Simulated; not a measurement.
# Where Te_O puts its levels in the gap of Li2O (Fm-3m)

Charge states of Te_O in Li2O (Fm-3m), set against the band edges. Model: a cell of 81 host atoms with 1 O taken out and 1 Te put in.

Method: place-levels on PBEsol runs: charge-transition levels and formation energies with image-charge correction and potential alignment at the atomic sites; PAW set soft_1.

This is a report of a sequence of runs, with most program output left out.

## (1) Set-up

The cell holds 81 atoms: 54 Li, 26 O and 1 Te. Cell: a = 9.712 Å, b = 9.712 Å, c = 9.712 Å, α = 60.0°, β = 60.0°, γ = 60.0°. It derives from Li2O (space group Fm-3m). Nearest the centre at fractional (0.667, 0.333, 0.667): Te72 at 0.00 Å, Li62 at 1.98 Å, Li44 at 1.98 Å, Li58 at 1.98 Å, Li40 at 1.98 Å, Li31 at 1.98 Å, Li68 at 1.98 Å, Li34 at 1.98 Å.

As a file:

The host's dielectric constants go in as inputs: 2.94 for the electrons alone, 7.44 with the ions, from a response run on this crystal (DFPT, PBEsol) at that run's own cell.

The cell's shortest repeat is 9.7 Å.

## (2) Charge states

Levels follow from differences of total energies between charge states, each relaxed by itself.

Each atom starts 0.05 Å or so off its site in a random direction: a symmetric start keeps its symmetry, and would miss off-centre moves and Jahn–Teller distortions. Forces are taken at one point at (¼, ¼, ¼). The cell holds 1 electron more than the neutral one, with a uniform background that keeps it neutral on the whole. The electron count is odd, so at least one spin is unpaired; this run locks the moment at 1 μB.

The sampling was tested on the host first: at the k-points planned (1x1x1 shifted 0.25 0.25 0.25) its energy lies 0.004 eV an atom from the dense-mesh value, under the bound of 0.02 eV set for this test; that bounds the host's error, not the defect's.

One of the inputs; charge, spin and start change from state to state.

Input file qm1_M1.relax/input.yaml:

```yaml
crystal:
  lattice:
    - [0.0, 2.28906309, 2.28906309]
    - [2.28906309, 0.0, 2.28906309]
    - [2.28906309, 2.28906309, 0.0]
  atoms:
    - { symbol: Li, position: [0.75, 0.75, 0.75] }
    - { symbol: Li, position: [0.25, 0.25, 0.25] }
    - { symbol: O, position: [0.0, 0.0, 0.0] }
  supercell: [3, 3, 3]
  defects: [{ substitution: { at: 71, symbol: Te } }]
total_charge: -1
basis:
  ecutwfc: 420
  xc_grid: 2
hamiltonian:
  xc: pbesol
  pseudopotentials: { kind: paw, paw: { folder: soft_1 }, xc_functional: pbe }
kpoints:
  mp_grid: { grid: [1, 1, 1], shift: [0.25, 0.25, 0.25] }
magnetization:
  spin_polarized: true
  initial_magnetization: 1
  spin_locking: { lock_magnetization: hard }
scf:
  occupations: { method: fixed }
  max_iter: 80
output:
  forces: true
  charged_corrections: { epsilon: 2.94, static_epsilon: 7.44 }
relax:
  f_tol: 0.02
  max_steps: 80
  random_displacement: { amplitude: 0.05, seed: 890 }
checkpoint:
  write: "../qm1_M1.relax.run"
  compress: false
  write_wavefunctions: true
  write_every: 100000
```

Started as:

```sh
> dft run input.yaml --threads 4 --pin off --max-ram 7536MiB --backend cpu --events-out ev --progress --plain --runs-dir out
```

Defect states can disperse in a cell of this size, so the energy is taken again at a 2×2×2 shifted mesh, on the relaxed structure.

The run of this state that the levels use, under PBEsol:

Input file qm1_M1.point/input.yaml:

```yaml
crystal:
  checkpoint: "../qm1_M1.relax.run"
  host: checkpoint
total_charge: -1
basis:
  ecutwfc: 420
  xc_grid: 2
hamiltonian:
  xc: pbesol
  pseudopotentials: { kind: paw, paw: { folder: soft_1 }, xc_functional: pbe }
kpoints:
  mp_grid: { grid: [2, 2, 2], shift: [0.5, 0.5, 0.5] }
magnetization:
  spin_polarized: true
  initial_magnetization: 1
  spin_locking: { lock_magnetization: hard }
scf:
  occupations: { method: fermi_dirac, width: 0.01 }
  max_iter: 80
output:
  forces: true
  eigenvalues: true
  charged_corrections:
    epsilon: 2.94
    static_epsilon: 7.44
    defect_position: [0.666667, 0.333333, 0.666667]
  eigenstates: { localisation: true }
  populations: true
  efg: {}
  band_densities: [{ bands: [v1, v1] }, { bands: [c1, c1] }]
  write_density: true
  write_potential: true
  volumetric_format: npy
checkpoint:
  read: "../qm1_M1.relax.run"
  write: "../qm1_M1.point.run"
  compress: false
  write_wavefunctions: false
  write_every: 100000
```

Relaxations under PBEsol at one point at (¼, ¼, ¼); times on 4 threads of Arm Neoverse V1, shared host:

| charge | moment (μB) | occupations | outcome | steps | largest displacement against the far atoms (Å) | time |
| --- | --- | --- | --- | --- | --- | --- |
| −1 | 1 | fixed | converged | 11 | 0.41 | 3.3 min |
| 0 | 0 | fixed | converged | 6 | 0.37 | 52 s |
| +1 | 1 | fixed | converged | 7 | 0.45 | 2.5 min |

Single points under PBEsol at a 2×2×2 shifted mesh; times on 4 threads of Arm Neoverse V1, shared host:

| charge | moment (μB) | occupations | outcome | time |
| --- | --- | --- | --- | --- |
| −1 | 1 | fermi-dirac | converged | 2.9 min |
| 0 | 0 | fermi-dirac | converged | 67 s |
| +1 | 1 | fermi-dirac | converged | 2.6 min |

Distances (Å) from Te72 to the nearest atoms after relaxation with PBEsol:

| charge | moment (μB) | 1. | 2. | 3. | 4. | 5. | 6. |
| --- | --- | --- | --- | --- | --- | --- | --- |
| −1 | 1 | Li 2.35 | Li 2.35 | Li 2.35 | Li 2.35 | Li 2.35 | Li 2.36 |
| 0 | 0 | Li 2.35 | Li 2.35 | Li 2.35 | Li 2.35 | Li 2.35 | Li 2.35 |
| +1 | 1 | Li 2.38 | Li 2.38 | Li 2.38 | Li 2.38 | Li 2.40 | Li 2.40 |

## (3) Levels against the band edges, PBEsol

A charged cell interacts with its images and the background, and its potential has another zero than the host's. place-levels removes the first by a point-charge model, screened by the static dielectric constant since the ions have relaxed around the charge, and the second by comparing potentials at atoms far from the defect.

The host is a run of the defect-free crystal in the same cutoffs, grids and k-points, so that basis and sampling errors cancel in part in the differences. The host is run in a cell of 3 atoms on a matching mesh. Its band edges are searched through the zone by a band path, so the gap is smaller than, or equal to, that on the mesh. Chemical potentials are energies per atom of O (O2 molecule) and Te (trigonal tellurium), run with the same functional and cutoff.

Input file levels.point.yaml:

```yaml
host:
  run: host.point.run
states: [qm1_M1.point.run, q0.point.run, qp1_M1.point.run]
geometry_from:
  qm1_M1.point.run: qm1_M1.relax.run
  q0.point.run: q0.relax.run
  qp1_M1.point.run: qp1_M1.relax.run
  host.point.run: host.relax.run
chemical_potentials:
  O:
    energy: -558.291301
    dataset: <sha256 of the dataset>
  Te:
    energy: -6901.600714
    dataset: <sha256 of the dataset>
epsilon: 2.94
static_epsilon: 7.44
vertical:
  - { from: qm1_M1.point.run, to: qm1_M1.point_neutral.run }
  - { from: qp1_M1.point.run, to: qp1_M1.point_neutral.run }
```

Started as:

```sh
> dft place-levels levels.point.yaml -- --threads 4 --pin off --max-ram 7536MiB
```

The job ended after 0.42 s (4 threads of Arm Neoverse V1, shared host).

Under PBEsol the gap is 4.88 eV, (+1/0) 0.76, (0/−1) 5.16 (outside the gap) (with band filling) eV.

Levels between the charges placed, in eV above the valence top:

|  | gap (eV) | (+1/0) | (0/−1) |
| --- | --- | --- | --- |
| PBEsol | 4.88 | 0.76 | 5.16 |

Corrections by state:

| charge | moment (μB) | image terms and alignment (eV) | band filling (eV) | ε used | over the lowest of its charge, as the program ranks them, band filling apart (eV) |
| --- | --- | --- | --- | --- | --- |
| +1 | 1.0 | 0.827 | - | 7.44 | 0.000 |
| 0 | 0.0 | 0.000 | - | - | 0.000 |
| −1 | 1.0 | -0.297 | -0.195 | 7.44 | 0.000 |

The charged structures listed were also run neutral, and place-levels reads from each pair, by the potential or the spins, how wide the charge is by which they differ; that can be the carrier of either run.

| charge | rms radius (Å) | spread where it is widest against the cell (Å) | wide from (Å) | reading |
| --- | --- | --- | --- | --- |
| +1 | 2.4 | 1.65 | 1.37 | wide |
| −1 | 3.8 | 2.23 | 1.37 | wide |

The neutral runs of these pairs need not share the spin of the lowest neutral state, and very wide values only mean spread over the cell.

From the program's caveats on the states, each cut to its opening words:

- charge +1 (1 μB): it parts from the run at its places by a charge that spreads by about 1.6 Å along one vector (1.4 Å or more is wide), by its potential at epsilon 2.94, taken [...]
- charge +1 (1 μB): its alignment with the host at atomic sites is doubtful: the mean over the far sites moves by +0.3988 eV from their farther parts to their nearer, more than [...]
- charge +1 (1 μB): its displacements don't fall off away from the defect: farther atoms stand 0.026 Å off the host's places
- charge 0: its alignment with the host at atomic sites is doubtful: the mean over the far sites moves by +0.5124 eV from their farther parts to their nearer, more than [...]
- charge 0: its displacements don't fall off away from the defect: farther atoms stand 0.016 Å off the host's places
- charge −1 (1 μB): it parts from the run at its places by a charge that spreads by about 2.2 Å along one vector (1.4 Å or more is wide), by its potential at epsilon 2.94, taken [...]
- charge −1 (1 μB): a band-filling correction moves a carrier to the host's band edge, which changes its energy by -0.195 eV
- charge −1 (1 μB): its alignment with the host at atomic sites is doubtful: the mean over the far sites moves by +0.4572 eV from their farther parts to their nearer, more than [...]
- charge −1 (1 μB): the host's ions (past the first shell or, of a walk that freed a part, those that it held) aren't shown at rest: they stand up to 0.120 Å off their sites, 3.35 [...]
- charge −1 (1 μB): its displacements don't fall off away from the defect: farther atoms stand 0.021 Å off the host's places

Chemical potentials of the elements' reference phases, run alike. Formation energies (elemental references), with the Fermi level at the valence top and at the conduction bottom (gap 4.88 eV):

| charge | at valence top (eV) | at conduction bottom (eV) | correction included (eV) |
| --- | --- | --- | --- |
| +1 | 6.70 | 11.58 | 0.83 |
| 0 | 7.46 | 7.46 | 0.00 |
| −1 | 12.63 | 7.75 | -0.49 |

```csv
Fermi level (eV),lowest formation energy (eV)
0.00,6.70
0.44,7.15
0.89,7.46
1.33,7.46
1.77,7.46
2.22,7.46
2.66,7.46
3.11,7.46
3.55,7.46
3.99,7.46
4.44,7.46
4.88,7.46
```

## (4) The same at the relaxations' own k-points

The relaxations' own energies give the levels at their sampling, for comparison.

Input file levels.relax_mesh.yaml:

```yaml
host:
  run: host.relax.run
states: [qm1_M1.relax.run, q0.relax.run, qp1_M1.relax.run]
chemical_potentials:
  O:
    energy: -558.291301
    dataset: <sha256 of the dataset>
  Te:
    energy: -6901.600714
    dataset: <sha256 of the dataset>
```

Started as:

```sh
> dft place-levels levels.relax_mesh.yaml -- --threads 4 --pin off --max-ram 7536MiB
```

It took 0.13 s on 4 threads.

Levels between neighbouring charges, in eV above the valence top:

|  | gap (eV) | (+1/0) | (0/−1) |
| --- | --- | --- | --- |
| one point at (¼, ¼, ¼) | 4.87 | 0.84 | 5.07 |
| a 2×2×2 shifted mesh | 4.88 | 0.76 | 5.16 |

Going from one point at (¼, ¼, ¼) to a 2×2×2 shifted mesh moves the levels that carry no band-filling term by up to 0.08 eV and formation energies against the elements by up to 0.10 eV; band-filling terms, which differ between samplings, are in these energies.

## (5) place-levels, r2SCAN

r2SCAN on the same structure is run to see how far the result rests on the functional, though not on the errors that semilocal functionals share; the sampling changes too, to one point at (¼, ¼, ¼), so differences hold both changes.

qm1_M1.r2scan/input.yaml, as its differences from qm1_M1.point/input.yaml of step 2:

```diff
@@ -5,9 +5,9 @@
 basis:
-  ecutwfc: 420
+  ecutwfc: 500
   xc_grid: 2
 hamiltonian:
-  xc: pbesol
-  pseudopotentials: { kind: paw, paw: { folder: soft_1 }, xc_functional: pbe }
+  xc: r2scan
+  pseudopotentials: { kind: paw, paw: { folder: soft_1 } }
 kpoints:
-  mp_grid: { grid: [2, 2, 2], shift: [0.5, 0.5, 0.5] }
+  mp_grid: { grid: [1, 1, 1], shift: [0.25, 0.25, 0.25] }
 magnetization:
@@ -34,4 +34,3 @@
 checkpoint:
-  read: "../qm1_M1.relax.run"
-  write: "../qm1_M1.point.run"
+  write: "../qm1_M1.r2scan.run"
   compress: false
```

Run time: 95 s. Hardware: 4 threads; peak memory 2.6 GiB.

Input file levels.r2scan.yaml:

```yaml
host:
  run: host.r2scan.run
states: [qm1_M1.r2scan.run, q0.r2scan.run, qp1_M1.r2scan.run]
geometry_from:
  qm1_M1.r2scan.run: qm1_M1.relax.run
  q0.r2scan.run: q0.relax.run
  qp1_M1.r2scan.run: qp1_M1.relax.run
  host.r2scan.run: host.relax.run
chemical_potentials:
  O:
    energy: -565.989614
    dataset: <sha256 of the dataset>
  Te:
    energy: -6994.903559
    dataset: <sha256 of the dataset>
```

Started as:

```sh
> dft place-levels levels.r2scan.yaml -- --threads 4 --pin off --max-ram 7536MiB
```

The job ended after 0.24 s (4 threads).

Under r2SCAN the gap is 5.75 eV, (+1/0) 1.03, (0/−1) 5.97 (outside the gap) (with band filling) eV.

## (6) What a wrong or other choice does

A choice is tested by changing it alone.

levels.try0.yaml is levels.point.yaml with these lines changed:

```diff
-epsilon: 2.94
-static_epsilon: 7.44
+epsilon: 3.91
+static_epsilon: 9.9
```

Started as:

```sh
> dft place-levels levels.try0.yaml -- --threads 4 --pin off --max-ram 7536MiB
```

It took 0.4 s on 4 threads of Arm Neoverse V1, shared host.

The change: dielectric constants a third too high.

Levels in eV above the valence top; the changed ones are not the defect's:

|  | gap (eV) | (+1/0) | (0/−1) |
| --- | --- | --- | --- |
| changed | 4.88 | 0.82 | 5.16 |
| as set up | 4.88 | 0.76 | 5.16 |

The largest shift is 0.05 eV, band-filling terms included.

## (7) Side by side

Levels between neighbouring charges, in eV above each run's own valence top:

|  | gap (eV) | (+1/0) | (0/−1) | CPU time a state at this stage (restarts are quicker than cold starts) |
| --- | --- | --- | --- | --- |
| PBEsol, 2×2×2 shifted mesh | 4.88 | 0.76 | 5.16 | 8.4 min |
| r2SCAN on PBEsol structures, (¼, ¼, ¼) | 5.75 | 1.03 | 5.97 | 4.9 min |

## (8) Outcome

```
gap of the host                                                             : 4.88 eV (PBEsol)
level (plus 1/0)                                                            : 0.76 eV above the valence top
level (0/minus 1)                                                           : 5.16 eV above the valence top, past the conduction bottom (5.36 eV above the valence top without the band-filling term)
lowest of the charges placed, just above the valence top (0.02 eV)          : +1
lowest of the charges placed, just below the conduction bottom (0.02 eV)    : 0
lowest formation energy at mid-gap of the charges run, elemental references : 7.46 eV
```

What this shows: Of the charges placed (−1, 0 and +1), the lowest changes at 0.76 eV (+1/0) above the valence top, in a gap of 4.88 eV. (+1/0) lies nearer to a band edge than the share of the finite-size correction in it (0.83 eV), and that correction holds for a localised charge alone. Charges above +1 were not placed, so these runs say nothing of levels that involve them. States placed: +1 at 1 μB; 0 at 0 μB; −1 at 1 μB. Other spin states or structures, where not listed, weren't placed. The program finds carriers beyond a band edge of the host and adds a band-filling term at charge −1 (-0.20 eV); steps to such a charge show no bound level, and a defect level inside a band would be read the same way. Te is taken at its element; compounds, which aren't counted here, bound the chemical potentials and would shift these formation energies. Going from one point at (¼, ¼, ¼) to a 2×2×2 shifted mesh moves the levels that carry no band-filling term by up to 0.08 eV and formation energies against the elements by up to 0.10 eV; band-filling terms, which differ between samplings, are in these energies. The program doubts the alignment of potentials for at least one state, a sign that the cell is small. What this leaves open: PBEsol makes the gap too small and tends to spread out bound carriers; where a gas molecule sets a chemical potential or the host's formation energy, its binding is uncorrected; spin–orbit coupling, which can matter with heavy atoms, is left out; force components of up to 0.28 eV/Å remain in a run at the final settings.

[Logs are printed without paths, hosts, clocks, repeated set-up lines and the standing remarks that a program may print on its own settings, such as how far it seeks lower states.]

[Hosts, paths, dates, database ids (printed as entryN), source tags and the programs' standing remarks are cut or masked in the printed files.]

[Where a table of states has a column of steps, it counts the stored structures, which are thinned; the runs took as many ionic steps or more.]

[A defect's name tells the site on which it was built; relaxed atoms can leave that site.]

[For some hosts the program warned that the k-mesh of the response run may be too coarse for force constants and the static dielectric constant; such warnings are not shown here.]
